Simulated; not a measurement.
# Charge state 0 of O_i (void) in ZnS (F-43m), part 2 of 2

Wanted: the geometry of O_i (void) at charge 0 in ZnS (F-43m), and the states that it brings. We take a cell of 54 host atoms with 1 O put in.

Plane-wave PAW DFT, r2SCAN; relaxation and single points of a defect supercell.

So far: Set-up; Relaxing the atoms, r2SCAN.

## Step 3: Levels and charges at this geometry

Level of this step: plane-wave PAW DFT, r2SCAN; single point of a neutral defect supercell on the structure relaxed with r2SCAN; PAW set soft_1.

Defect states can disperse in a cell of this size, so the energy is taken again at a 2×2×2 shifted mesh, on the relaxed structure. This run also reports how far each state near the gap is spread, and the spin density at the nuclei.

The sampling is now a 2×2×2 shifted mesh.

q0_M2.point/input.yaml

```yaml
crystal:
  checkpoint: "../q0_M2.relax.run"
  host: checkpoint
basis:
  ecutwfc: 500
  xc_grid: 2
hamiltonian:
  xc: r2scan
  pseudopotentials: { kind: paw, paw: { folder: soft_1 } }
kpoints:
  mp_grid: { grid: [2, 2, 2], shift: [0.5, 0.5, 0.5] }
magnetization:
  spin_polarized: true
  initial_magnetization: 2
  spin_locking: { lock_magnetization: hard }
scf:
  occupations: { method: fermi_dirac, width: 0.01 }
  max_iter: 60
output:
  forces: true
  eigenvalues: true
  charged_corrections:
    epsilon: 6.09
    static_epsilon: 9.21
    defect_position: [0.083333, 0.75, 0.75]
  eigenstates: { localisation: true }
  populations: true
  efg: {}
  band_densities: [{ bands: [v1, v1] }, { bands: [c1, c1] }]
  write_density: true
  write_potential: true
  volumetric_format: npy
checkpoint:
  read: "../q0_M2.relax.run"
  write: "../q0_M2.point.run"
  compress: false
  write_wavefunctions: false
  write_every: 100000
```

On the command line:

```
$ dft run input.yaml --threads 4 --pin off --max-ram 15073MiB --backend cpu --events-out ev --progress --plain --runs-dir out
```

Numbers of over 12 decimals in the logs are rounded to 6 here.

The log of the run:

```text
[...]
crystal.checkpoint: the structure is that of <dir>, a `relax` run, at its step 10: its result, under r2scan at a charge of 0 e; 55 atoms read, 0 with a starting moment; crystal.structure_sha256 for this input is
[...]
Crystal: 55 atoms, lattice volume = 1057.178 Å³
Basis set: ecut = 500 eV, 26813 PW (Γ), exchange–correlation on 180×180×180 points (8 copies of the dense FFT grid, shifted against one another)
Bands: 302, of which v1, the nominal top of the filled ones, is band 246 counted from 1 (245 counted from 0)
Symmetry: 1 space group operations
[...]
k-points: 4 of 8 (time reversal used)
[...]
Stability of the state it starts from, as read at its close in the collinear treatment: not read, because the mixer in use, unlike msr1, does not test its closes by its own steps (another_mixer); its run was given moments
Starting moments: Σ|m| = 2 μB on 55 of 55 sites; this step starts from the density that it was given
[...]
SCF iter  13: F=-114866.683346 eV  HF=-114866.683346 eV  |F-HF|=7.16e-9  |Δ(HF+E_count)|=   1.25e-8  Δρ=9.71e-7 (↑8.15e-7 ↓9.71e-7)  dr2=1.76e-8  dr2_τ=2.58e-10  dr2_m=6.73e-10  M=2.000 μB ∫|m|=2.252 μB  ethr=1.10e-11  ⟨swp⟩=9.0  Hψ=15912  notcnv=0
SCF 1 converged in 13 iterations: F = -114866.683346 eV  dr2 = 1.76e-8
[...]
this state was not tested for a lower state beside it, because the mixer in use, unlike msr1, does not test its closes by its own steps (another_mixer; see scf.mixing.algorithm and scf.lower_state_search)
SCF converged after 13 iterations
Magnetization: 2.0000 μB (247.0000 up, 245.0000 down)
Absolute magnetization: 2.2646 μB (∫|ρ↑−ρ↓|, with the PAW one-centre terms)
[...]
Per-site moments (μB) at R_I (Å): [(0.00532748, 0.950649), (0.013382, 0.954938), (0.00249508, 0.951688), [... 52 left out ...]
Free energy (F): -114866.683346 eV
[...]
Internal energy: -114866.683339 eV  (E = F + TS)
E sigma→0 (E₀):  -114866.683342 eV
Entropy (-TS):   -0.000007 eV (-0.000 meV/atom)
Fermi energy:    5.698823 (↑ 7.207921, ↓ 5.698581) eV
[...]
--- Forces (eV/Å), atoms counted from 1 ---
  atom   1  Zn     0.03383776     0.02856282     0.04551335
  atom   2  S      0.00461496    -0.03473779    -0.05793534
  [... 2 atoms left out ...]
  atom   5  Zn     0.05679032    -0.03224474     0.06858048
  [... 4 atoms left out ...]
  atom  10  S     -0.00227640    -0.05393261    -0.06145728
  [... 2 atoms left out ...]
  atom  13  Zn     0.05687675     0.08125509    -0.01996251
  [... 2 atoms left out ...]
  atom  16  S     -0.00575641    -0.01995279    -0.01390022
  atom  17  Zn     0.00245738    -0.00301930     0.00810112
  [... 17 atoms left out ...]
  atom  35  Zn    -0.02744296     0.08247145     0.06673494
  [... 12 atoms left out ...]
  atom  48  S     -0.05529986    -0.05241135    -0.00893372
  [... 3 atoms left out ...]
  atom  52  S     -0.05473399    -0.03693385    -0.06342630
  [... 1 atom left out ...]
  atom  54  S     -0.00121551    -0.01599931    -0.01363468
  atom  55  O      0.02215734    -0.04200308     0.01115850
  max |Σ_I F_I| component: 4.24e-4 eV/Å
--- PAW observables at the nuclei: V_zz in 10²¹ V/m², potentials from the cell's mean, atoms counted from 1 ---
  [... 8 lines on atoms farther from the defect left out ...]
  atom   5  Zn V_zz =    +0.739441   η = 0.9166   by run symmetry: allowed
            electrostatic potential = -3942.335927 V   contact ρ = 169875.001656 e/Å³   contact ρ_s (e/Å³): all electrons -1.256323, valence -1.205334
  [... 8 lines on atoms farther from the defect left out ...]
  atom  10  S  V_zz =    -1.722933   η = 0.7957   by run symmetry: allowed
[...]
atom  13  Zn V_zz =    +0.695172   η = 0.4847   by run symmetry: allowed
[...]
atom  16  S  V_zz =    +2.669066   η = 0.3596   by run symmetry: allowed
[...]
atom  17  Zn V_zz =    +1.646627   η = 0.1469   by run symmetry: allowed
[...]
atom  35  Zn V_zz =    +0.722868   η = 0.4470   by run symmetry: allowed
[...]
atom  48  S  V_zz =    -1.689607   η = 0.7761   by run symmetry: allowed
[...]
atom  52  S  V_zz =    -1.496538   η = 0.4119   by run symmetry: allowed
[...]
atom  54  S  V_zz =    +2.775971   η = 0.3250   by run symmetry: allowed
[...]
atom  55  O  V_zz =   -15.359261   η = 0.0047   by run symmetry: allowed
[...]
--- Band table (eV; the first three rows and the last of 8) ---
[...]
[... further k-points left out ...]
--- Löwdin populations: 55 sites ---
  site symbol       q [e]    m [muB]
     0     Zn     10.6698     0.0009
     1      S      7.1258     0.0201
  [... 2 atoms left out ...]
     4     Zn     10.6242     0.0128
  [... 4 atoms left out ...]
     9      S      7.0921     0.0826
  [... 2 atoms left out ...]
    12     Zn     10.6257     0.0116
  [... 2 atoms left out ...]
    15      S      7.0352     0.1896
    16     Zn     10.6539    -0.0013
  [... 17 atoms left out ...]
    34     Zn     10.6256     0.0115
  [... 12 atoms left out ...]
    47      S      7.0927     0.0815
  [... 3 atoms left out ...]
    51      S      7.0998     0.0681
  [... 1 atom left out ...]
    53      S      7.0336     0.1927
    54      O      6.8747     0.8559
  spilling = 0.010397 (of n_electrons = 492.000000)
--- Band densities, each state counted as filled ---
  window                                       electrons  max residual (eV)  cut levels
  bands: [v1, v1]                    1.000000 + 1.000000             2.7e-4           0
  bands: [c1, c1]                    1.000000 + 1.000000             2.6e-4           0
```

Elapsed: 7.3 min, on 4 threads of Arm Neoverse V2, shared host; peak memory 8.2 GiB; 28 min of CPU time.

In the SCF lines HF is the Harris–Foulkes energy and dr2 the Hartree energy of the density residual, in eV; the loop may stop once dr2 is under the threshold and the program's other checks hold. Hψ counts applications of the Hamiltonian.

Under r2SCAN at a 2×2×2 shifted mesh the largest force component on this structure is 0.08 eV/Å.

States next to the filling edge at the first k-point, on the run's own zero (eigenstates.tsv). The participation number counts the atoms that a state is spread over, of 55; bands count from 0.

```csv
spin,band,energy (eV),occupation,participation,largest share on,share
down,239,5.097,1.00,31.8,S46,0.09
down,240,5.182,1.00,43.0,S38,0.03
down,241,5.185,1.00,43.0,S22,0.03
down,242,5.353,1.00,7.3,O55,0.34
down,243,5.600,1.00,39.9,S44,0.05
down,244,5.602,1.00,39.6,S28,0.05
down,245,5.954,0.00,7.6,O55,0.32
down,246,5.970,0.00,7.3,O55,0.32
down,247,8.856,0.00,52.6,Zn39,0.02
down,248,9.575,0.00,49.0,Zn39,0.03
down,249,9.732,0.00,45.8,Zn9,0.04
up,241,5.106,1.00,37.1,S18,0.05
up,242,5.114,1.00,37.1,S12,0.06
up,243,5.254,1.00,22.7,S44,0.12
up,244,5.256,1.00,22.8,S40,0.10
up,245,5.570,1.00,41.4,S46,0.04
up,246,5.573,1.00,41.4,S46,0.04
up,247,8.837,0.00,52.7,Zn39,0.02
up,248,9.559,0.00,49.5,Zn39,0.03
up,249,9.714,0.00,46.9,Zn9,0.04
up,250,9.898,0.00,45.0,Zn33,0.04
up,251,9.900,0.00,45.7,Zn43,0.04
```

Under r2SCAN at the first k-point of a 2×2×2 shifted mesh, the highest filled state is spin down, spread over 40 of 55 atoms, and the lowest empty one, 0.35 eV above it, is spin down, spread over 8 of 55 atoms.

Valence electrons by atom (Löwdin), nearest atoms first, with the excess over far atoms of the same element, which can also hold differences between inequivalent host sites (the log counts sites from 0):

```csv
atom,distance from the centre (Å),electrons,excess
O55,0.21,6.875,-
Zn17,2.12,10.654,-0.023
Zn35,2.15,10.626,-0.051
Zn5,2.15,10.624,-0.052
Zn13,2.16,10.626,-0.051
S10,2.78,7.092,-0.037
S48,2.79,7.093,-0.036
S52,2.80,7.100,-0.029
```

The largest moments in the atoms' spheres: O55 0.78, S54 0.12, S16 0.12, S12 0.10, S10 0.05, S48 0.05 μB.

Isotropic hyperfine couplings from the contact spin densities (Fermi contact term with core polarisation, no dipolar part), the largest:

```csv
atom,isotope,distance from the centre (Å),contact spin density (e/Å³),A (MHz)
O55,17O,0.21,0.856,-38.4
Zn5,67Zn,2.15,-1.26,-26.1
Zn13,67Zn,2.16,-1.17,-24.4
Zn35,67Zn,2.15,-1.16,-24.2
S54,33S,2.85,0.463,11.8
S16,33S,2.84,0.453,11.5
S12,33S,2.85,0.350,8.9
S40,33S,4.61,0.318,8.1
S44,33S,4.62,0.296,7.5
S28,33S,4.61,0.294,7.5
```

Spin density in the ac plane at fractional y = 0.750, through the centre, with atoms of O within 0.45 Å of it.

Ten even steps from '_' (0.0 e/Å³) to '@' (1.0 e/Å³), each cell a mean:
```
________________________________________________________________
________________________________________________________________
________________________________________________________________
________________________________________________________________
__--**::________________________________________________________
__..##@@==______________________________________________________
______++**..____________________________________________________
________..______________________________________________________
________________________________________________________________
________________________________________________________________
________________________________________________________________
________________________________________________________________
________________________________________________________________
________________________________________________________________
________________________________________________________________
________________________________________________________________
________________________________________________________________
________________________________________________________________
________________________________________________________________
________________________________________________________________
________________________________________________________________
________________________________________________________________
________________________________________________________________
________________________________________________________________
```
Columns run along a (11.4 Å), rows up along c (11.4 Å). Atoms in or near the plane, at fractional coordinates: O at (0.09, 0.76).

Valence density in the ac plane at fractional y = 0.750, through the centre, with atoms of O within 0.45 Å of it. It is the smooth field of the valence electrons, not physical close to the nuclei.

Ten steps, logarithmic in the rise over the least value, from '0' (0.0 e/Å³) to '9' (6.9 e/Å³), each cell a mean:
```
53100012345421000134543210011345
54210011234431111113443211011235
33211001112221111111222211111123
35542100000110011111111100011112
47875211000000000111000000011112
47998522110000000111100000011112
34788643332100000122210000012333
43345434554210000134432100012355
54222223455321000124543210001345
43211111234321111112343211111123
22111111112211111111222211111111
01000111100100011111111110111110
00000011100000001111000000011100
00000011110000000111100000011111
10000012222100000122210000012222
31000012344210000134432100012344
42100012355421000124543210012345
43211111234431111112343211111234
22111111122221111111222211111112
11000111111111011111011100111110
00000011100000001111000000011100
00000011110000000111100000001110
10000012222100001123210000011222
31000012444210001234432100012344
```
Columns run along a (11.4 Å), rows up along c (11.4 Å). Atoms in or near the plane, at fractional coordinates: O at (0.09, 0.76).

Electrostatic potential energy in the ac plane at fractional y = 0.750, through the centre, with atoms of O within 0.45 Å of it. With pseudopotentials it is smooth inside the atoms' cores, unlike the true potential.

Values in eV, 13 rows by 16 columns, each cell a mean:
```
 -7   8  10   9  -1  -7   6  10   9   2  -9   4  10  10   6 -10
  2   8  10  10   9   7   8  10  10  10   7   7  10  10  10   6
 -1 -10   5  10  10  10  10  10  10  10  10  10  10  10  10  10
  4  -8  -6   5   0   7  10  10   9   6   7  10  10  10   5   0
 -8   8   9   5 -11  -6   8  10   9   1  -9   5  10  10   6 -11
  3   8  10  10   6   3   8  10  10   9   3   5   9  10  10   6
 10  10  10  10  10  10  10  11  10  10  10   9  10  10  10  10
 10  10  10   9   8   9  10  10   9   8   9  10  10  10   8   8
  4  10  10   7  -5  -1   9  10   9   0  -5   7  10   9   3  -7
  1   9  10   9   2  -4   6  10  10   7  -2   4   9  10   8   0
  9  10  10  10  10   8   9  10  10  10   9   9  10  10  10  10
 10  10  10   9   9  10  10  10  10   9  10  10  11  10  10  10
  7  10  10   7  -1   3   9  10   8   1   1   9  10  10   6   1
```
Columns run along a (11.4 Å; values clipped at the 3rd and 97th percentile), rows up along c (11.4 Å). Atoms in or near the plane, at fractional coordinates: O at (0.09, 0.76).

From the caveats of place-levels on the r2SCAN run of this state at a 2×2×2 shifted mesh, each cut to its opening words:

- charge 0 (2 μB): its alignment with the host at atomic sites is doubtful: the mean over the far sites moves by +0.0594 eV from their farther parts to their nearer, more than [...]
- charge 0 (2 μB): flagged: stability check not made

## Step 4: Outcome

| Item | Value |
| --- | --- |
| charge | 0 |
| total moment | 2.00 μB, locked in the input |
| energy gained in the first finished relaxation of this state as set up | 1.01 eV, from the start as set up |
| largest displacement from the places given at the start | 0.21 Å |
| neighbours of O55 | Zn 2.09, Zn 2.09, Zn 2.10, Zn 2.33, S 2.73, S 2.73, S 2.74 Å |
| highest filled state at the first k-point | spin down, spread over 40 of 55 atoms |
| lowest empty state at the first k-point | 0.35 eV above it, spin down, spread over 8 of 55 atoms |
| largest moment in an atom's sphere | 0.78 μB on O55 |
| largest contact hyperfine coupling | -38 MHz (17O, O55) |

At charge 0 the cell relaxes by 1.01 eV from its start (a figure that depends in part on that start) in its first finished relaxation; after the last one (r2SCAN) atoms stand up to 0.21 Å from the places given at the start; at the first k-point the highest filled state is spread over 40 of 55 atoms and the lowest empty one lies 0.35 eV above it. place-levels (r2SCAN) holds charge 0 at 2 μB (lowest) and 0 μB (0.22 eV over the lowest), and puts (0/−1) at 0.28 eV above the valence top, with a gap of 2.70 eV. The energy fell by 1.009 eV from the randomly displaced start; against the sites as typed, O55 ends farthest off, by 0.21 Å, once the mean shift is taken out. What this leaves open: r2SCAN makes the gap too small and tends to spread out bound carriers.

[Logs are printed without paths, hosts, clocks, repeated set-up lines and the standing remarks that a program may print on its own settings, such as how far it seeks lower states.]

[Hosts, paths, dates, database ids (printed as entryN), source tags and the programs' standing remarks are cut or masked in the printed files.]

[A defect's name tells the site on which it was built; relaxed atoms can leave that site.]

[For some hosts the program warned that the k-mesh of the response run may be too coarse for force constants and the static dielectric constant; such warnings are not shown here.]
